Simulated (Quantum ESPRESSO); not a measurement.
## CdS (Hawleyite): modes at Γ and the response to a field

Aim: the zone-centre modes of CdS (Hawleyite).

Program: Quantum ESPRESSO 7.5. Level of theory: DFT LDA, scalar-relativistic, plane waves, GBRV ultrasoft pseudopotentials. Results are calculated unless marked as measured.

Report form: the programs' logs are mostly left out.

## (1) The starting structure

The structure is cubic, space group F-43m (No. 216). The conventional cell has a = 5.833 Å, b = 5.833 Å, c = 5.833 Å, α = 90.00°, β = 90.00°, γ = 90.00°. Nearest to Cd lie 4 S at 2.53 Å. S has 4 Cd at 2.53 Å nearest. Farther neighbours and most contacts between anions are not listed.

As a file:

```
Cd S
1.0
    -2.91650    0.00000    2.91650
     0.00000    2.91650    2.91650
    -2.91650    2.91650    0.00000
Cd S
1 1
Direct
  0.00000 0.00000 0.00000
  0.25000 0.25000 0.25000
```

## (2) A probe with smearing

Before anything dear is run, a loose run with smearing shows whether this is a metal and how far the cell is from rest.

The input, probe.in:

```
&CONTROL
  calculation = 'scf'
  prefix      = 'x'
  outdir      = './tmp'
  pseudo_dir  = './pseudo'
  tprnfor     = .true.
  tstress     = .true.
  verbosity   = 'high'
/
&SYSTEM
  ibrav       = 2
  celldm(1)   = 11.02277248
  nat         = 2
  ntyp        = 2
  ecutwfc     = 50.0
  ecutrho     = 400.0
  occupations = 'smearing'
  smearing    = 'gaussian'
  degauss     = 0.01
/
&ELECTRONS
  conv_thr         = 1.0d-07
  mixing_beta      = 0.7
  electron_maxstep = 100
/
ATOMIC_SPECIES
 Cd    112.4140  Cd.upf
 S      32.0600  S.upf
ATOMIC_POSITIONS crystal
 Cd     0.000000000   0.000000000   0.000000000
 S      0.250000000   0.250000000   0.250000000
K_POINTS automatic
 6 6 6 0 0 0
```

The run is started by

```bash
$ OMP_NUM_THREADS=1 mpirun -n 4 pw.x -nk 4 -in probe.in > probe.out
```

The job ended after 3.7 s (4 MPI ranks of Arm Neoverse V2, shared host; 14 s of CPU time).

This step gave:

* volume per atom: 24.81 Å³
* pressure: -2.464 GPa
* gap on the k-mesh: 0.8287 eV

A gap of 0.83 eV opens on this mesh, so the crystal is taken as an insulator; the start stands at -2.5 GPa.

## (3) Relaxing the cell and atoms

The relaxation runs at a cutoff a fifth above that of the response, since stress converges more slowly with the basis than frequencies do. Forces and stress are brought to rest with tight thresholds.

The input, relax.in:

```
&CONTROL
  calculation   = 'vc-relax'
  prefix        = 'x'
  outdir        = './tmp'
  pseudo_dir    = './pseudo'
  tprnfor       = .true.
  tstress       = .true.
  forc_conv_thr = 2.0d-05
  etot_conv_thr = 1.0d-07
  nstep         = 40
/
&SYSTEM
  ibrav       = 2
  celldm(1)   = 11.02277248
  nat         = 2
  ntyp        = 2
  ecutwfc     = 60
  ecutrho     = 480.0
  occupations = 'fixed'
  nbnd        = 11
/
&ELECTRONS
  conv_thr         = 1.0d-11
  mixing_beta      = 0.7
  electron_maxstep = 100
/
&IONS
/
&CELL
  press_conv_thr = 0.2
/
ATOMIC_SPECIES
 Cd    112.4140  Cd.upf
 S      32.0600  S.upf
ATOMIC_POSITIONS crystal
 Cd     0.000000000   0.000000000   0.000000000
 S      0.250000000   0.250000000   0.250000000
K_POINTS automatic
 8 8 8 0 0 0
```

The run is started by

```bash
$ OMP_NUM_THREADS=1 mpirun -n 4 pw.x -nk 4 -in relax.in > relax.out
```

Wall time 44 s (4 MPI ranks); 2.9 min of CPU time.

Step by step:

| step | energy less that of the first step (eV) | largest force (eV/Å) | pressure (GPa) | volume (Å³) |
| --- | --- | --- | --- | --- |
| 1 | 0.0000 | 0.0000 | -2.79 | 49.62 |
| 2 | -0.0103 | 0.0000 | -1.91 | 48.91 |
| 3 | -0.0181 | 0.0000 | -0.47 | 47.87 |
| 4 | -0.0185 | 0.0000 | 0.03 | 47.54 |
| 5 | -0.0185 | 0.0000 | 0.00 | 47.56 |
| 6 | -0.0103 | 0.0000 | -0.10 | 47.56 |

| conventional cell, symmetrised | before | after | change |
| --- | --- | --- | --- |
| a (Å) | 5.833 | 5.751 | -1.4 % |
| b (Å) | 5.833 | 5.751 | -1.4 % |
| c (Å) | 5.833 | 5.751 | -1.4 % |
| volume (Å³/atom) | 24.81 | 23.78 | -4.1 % |

Final coordinates:

```cif
data_structure
_symmetry_space_group_name_H-M 'P 1'
_symmetry_Int_Tables_number 1
_cell_length_a 4.0668
_cell_length_b 4.0668
_cell_length_c 4.0668
_cell_angle_alpha 60.000
_cell_angle_beta 60.000
_cell_angle_gamma 60.000
_cell_volume 47.56
loop_
_atom_site_label
_atom_site_type_symbol
_atom_site_fract_x
_atom_site_fract_y
_atom_site_fract_z
_atom_site_occupancy
Cd1 Cd 0.00000 0.00000 0.00000 1
S2 S 0.25000 0.25000 0.25000 1
```

The last row of the table of steps is pw.x's closing run on a basis chosen anew for the final cell, so its energy can jump.

Numbers from this step:

```
volume per atom   : 23.78 Å³
pressure          : -0.1000 GPa
gap on the k-mesh : 0.9177 eV
```

The volume changes by -4.1 % from the cell with which this run began.

## (4) Relaxation

A variable-cell run keeps the plane waves of its start, so its end shows a stress on a fresh basis; a second run from that cell removes it.

relax.in, as its differences from that of step 3:

```diff
@@ -13,3 +13,3 @@
   ibrav       = 2
-  celldm(1)   = 11.02277248
+  celldm(1)   = 10.86836319
   nat         = 2
```

The job ended after 35 s (4 MPI ranks; 2.3 min of CPU time).

Little changed from the start: no atom moved by 0.005 Å and no cell edge by 0.1 %.

The last row of the table of steps is pw.x's closing run on a basis chosen anew for the final cell, so its energy can jump.

This step gave:

```
volume per atom   : 23.75 Å³
pressure          : -0.003000 GPa
gap on the k-mesh : 0.9204 eV
```

## (5) Ground state

The response is built on this ground state, so it is converged far tighter than an energy would need. With a gap, occupations are fixed, which also allows the response to an electric field.

The input, scf.in:

```
&CONTROL
  calculation = 'scf'
  prefix      = 'x'
  outdir      = './tmp'
  pseudo_dir  = './pseudo'
  tprnfor     = .true.
  tstress     = .true.
/
&SYSTEM
  ibrav       = 2
  celldm(1)   = 10.86335611
  nat         = 2
  ntyp        = 2
  ecutwfc     = 50.0
  ecutrho     = 400.0
  occupations = 'fixed'
  nbnd        = 11
/
&ELECTRONS
  conv_thr         = 1.0d-12
  mixing_beta      = 0.7
  electron_maxstep = 100
/
ATOMIC_SPECIES
 Cd    112.4140  Cd.upf
 S      32.0600  S.upf
ATOMIC_POSITIONS crystal
 Cd     0.000000000   0.000000000   0.000000000
 S      0.250000000   0.250000000   0.250000000
K_POINTS automatic
 8 8 8 0 0 0
```

The run is started by

```bash
$ OMP_NUM_THREADS=1 mpirun -n 4 pw.x -nk 4 -in scf.in > scf.out
```

It took 7.2 s on 4 MPI ranks; 28 s of CPU time.

This step gave:

| Quantity | Value |
| --- | --- |
| pressure | 0.2930 GPa |
| gap on the k-mesh | 0.9195 eV |

The cell stands at 0.29 GPa, close enough for stiff modes, while soft ones can move.

## (6) Linear response at Γ

At q = 0 one unit cell holds all displacements; symmetry groups them into irreducible representations that are solved one by one. The response to a field gives ε∞ and the Born charges, which polar modes need.

The input, ph.in:

```
phonons
&INPUTPH
  prefix = 'x'
  outdir = './tmp'
  fildyn = 'g.dyn'
  tr2_ph = 1.0d-18
  epsil  = .true.
/
0.000000000000 0.000000000000 0.000000000000
```

The run is started by

```bash
$ OMP_NUM_THREADS=1 mpirun -n 4 ph.x -nk 4 -in ph.in > ph.out
```

It took 1.8 min on 4 MPI ranks.

Read from the output:

```yaml
miss_of_the_charge_sum_rule: 0.02594 e
largest_acoustic_frequency_at_the_zone_centre_before_the_sum_rule: -6.56 cm⁻¹
highest_optical_zone_centre_mode_no_lo_to_term: 248.3 cm⁻¹
lowest_optical_zone_centre_mode: 248.3 cm⁻¹
mean_high_frequency_dielectric_constant: 7.623
largest_born_charge_in_size_third_of_the_trace: 2.192 e
```

Born charge (rows field, columns displacement), before the sum rule (e), principal values of the symmetric part by kind of site:

| atom | atoms with these values | low | middle | high | mean |
| --- | --- | --- | --- | --- | --- |
| Cd1 | 1 | 2.17 | 2.17 | 2.17 | 2.17 |
| S2 | 1 | -2.19 | -2.19 | -2.19 | -2.19 |

In full for Cd1:

```
2.17 0.00 0.00
0.00 2.17 0.00
0.00 0.00 2.17
```

High-frequency dielectric tensor:

```
7.62 0.00 0.00
0.00 7.62 0.00
0.00 0.00 7.62
```

The acoustic modes at Γ come out as far as 6.6 cm⁻¹ from zero, where they should vanish, a small numerical error; the Born charges miss their sum rule by 0.026 e, which is fair.

## (7) Modes with the sum rule

A rigid shift of the crystal must cost nothing, but grids and finite bases break this; the acoustic sum rule is imposed before the matrix is diagonalised again. With Born charges the intensities follow, and the static dielectric tensor.

The input, dynmat.in:

```
&INPUT
  fildyn = 'g.dyn'
  asr    = 'simple'
  fileig = 'dynmat.eig'
  lperm  = .true.
/
```

The run is started by

```bash
$ dynmat.x -in dynmat.in > dynmat.out
```

Run time: 0.45 s. Hardware: 1 thread.

This step gave:

| Item | Value |
| --- | --- |
| highest optical zone-centre mode (no LO-TO term) | 248.4 cm⁻¹ |
| lowest optical zone-centre mode | 248.4 cm⁻¹ |
| mean static dielectric constant | 10.82 |

Unit eigenvectors of the mass-weighted matrix after the sum rule; no LO-TO term. Modes at Γ, with each element's share of the kinetic energy:

| mode | frequency (cm⁻¹) | symmetry | Cd % | S % |
| --- | --- | --- | --- | --- |
| 1 | 0.0 | acoustic | 78 | 22 |
| 2 | 0.0 | acoustic | 78 | 22 |
| 3 | 0.0 | acoustic | 78 | 22 |
| 4 | 248.4 | T2 | 22 | 78 |
| 5 | 248.4 | T2 | 22 | 78 |
| 6 | 248.4 | T2 | 22 | 78 |

Displacements in mode 6 (248.4 cm⁻¹), the largest set to 1:
```
Cd1  0.00 -0.29  0.00
S2   0.00  1.00  0.00
```

Degenerate modes summed, no LO-TO term. Infrared lines, with heights relative to the strongest:

| position (cm⁻¹) | lines merged | label | IR intensity, relative |
| --- | --- | --- | --- |
| 248 | 3 | T2 | 100 |

Static dielectric tensor (ions relaxed, fixed cell):

```
10.82  0.00  0.00
 0.00 10.82  0.00
 0.00  0.00 10.82
```

The rule moves no optical mode by more than 0.2 cm⁻¹.

## (8) The LO-TO splitting (1 0 0)

A longitudinal polar mode sets up a macroscopic field that stiffens it; the term hangs on the direction from which q goes to zero.

The input, dynmat.in:

```
&INPUT
  fildyn = 'g.dyn'
  asr    = 'simple'
  fileig = 'dynmat.eig'
  q(1)   = 1.0
  q(2)   = 0.0
  q(3)   = 0.0
/
```

The run is started by

```bash
$ dynmat.x -in dynmat.in > dynmat.out
```

Run time: 0.45 s. Hardware: 1 thread.

This step gave:

```yaml
highest_mode_moved_by_the_lo_to_term: 295.9 cm⁻¹
```

Zone-centre frequencies as printed; negative means imaginary. Modes:

| mode | frequency (cm⁻¹) |
| --- | --- |
| 1 | 0 |
| 2 | 0 |
| 3 | 0 |
| 4 | 248.4 |
| 5 | 248.4 |
| 6 | 295.9 |

The field moves one mode, from 248 to 296 cm⁻¹; the others stay.

## (9) Summary of results

```json
{
 "space group after relaxation": "F-43m",
 "volume per atom": "23.7 Å³",
 "gap on the k-mesh": "0.920 eV",
 "highest optical zone-centre mode (no LO-TO term)": "248.4 cm⁻¹",
 "highest mode moved by the LO-TO term (probably not converged in the k mesh)": "295.9 cm⁻¹",
 "mean high-frequency dielectric constant (probably not converged in the k mesh)": "7.62",
 "largest Born charge in size (third of the trace) (probably not converged in the k mesh)": "2.19 e",
 "mean static dielectric constant (probably not converged in the k mesh)": "10.8",
 "imaginary optical modes at the zone centre (no q mesh in this session)": "none"
}
```

What this shows: At the LDA level the optical modes of CdS (Hawleyite) at the zone centre (no LO-TO term) lie at 248 cm⁻¹. Along the directions run, the highest mode that the macroscopic field moves lies at 296 cm⁻¹. Lattice motion raises the mean dielectric constant from 7.623 to 10.82. ε∞, the Born charges and what follows from them are probably not converged in the k mesh. The Lyddane-Sachs-Teller relation holds: (ωLO/ωTO)² is 1.42 and ε₀/ε∞ is 1.42. These are harmonic frequencies at zero temperature: anharmonic shifts and linewidths and thermal expansion are left out.

[Host names and launcher messages were left out of these logs when they were recorded.]

[Logs are printed without paths, hosts, clocks, repeated set-up lines and the standing remarks that a program may print on its own settings, such as how far it seeks lower states.]

[Hosts, paths, dates, database ids (printed as entryN), source tags and the programs' standing remarks are cut or masked in the printed files.]
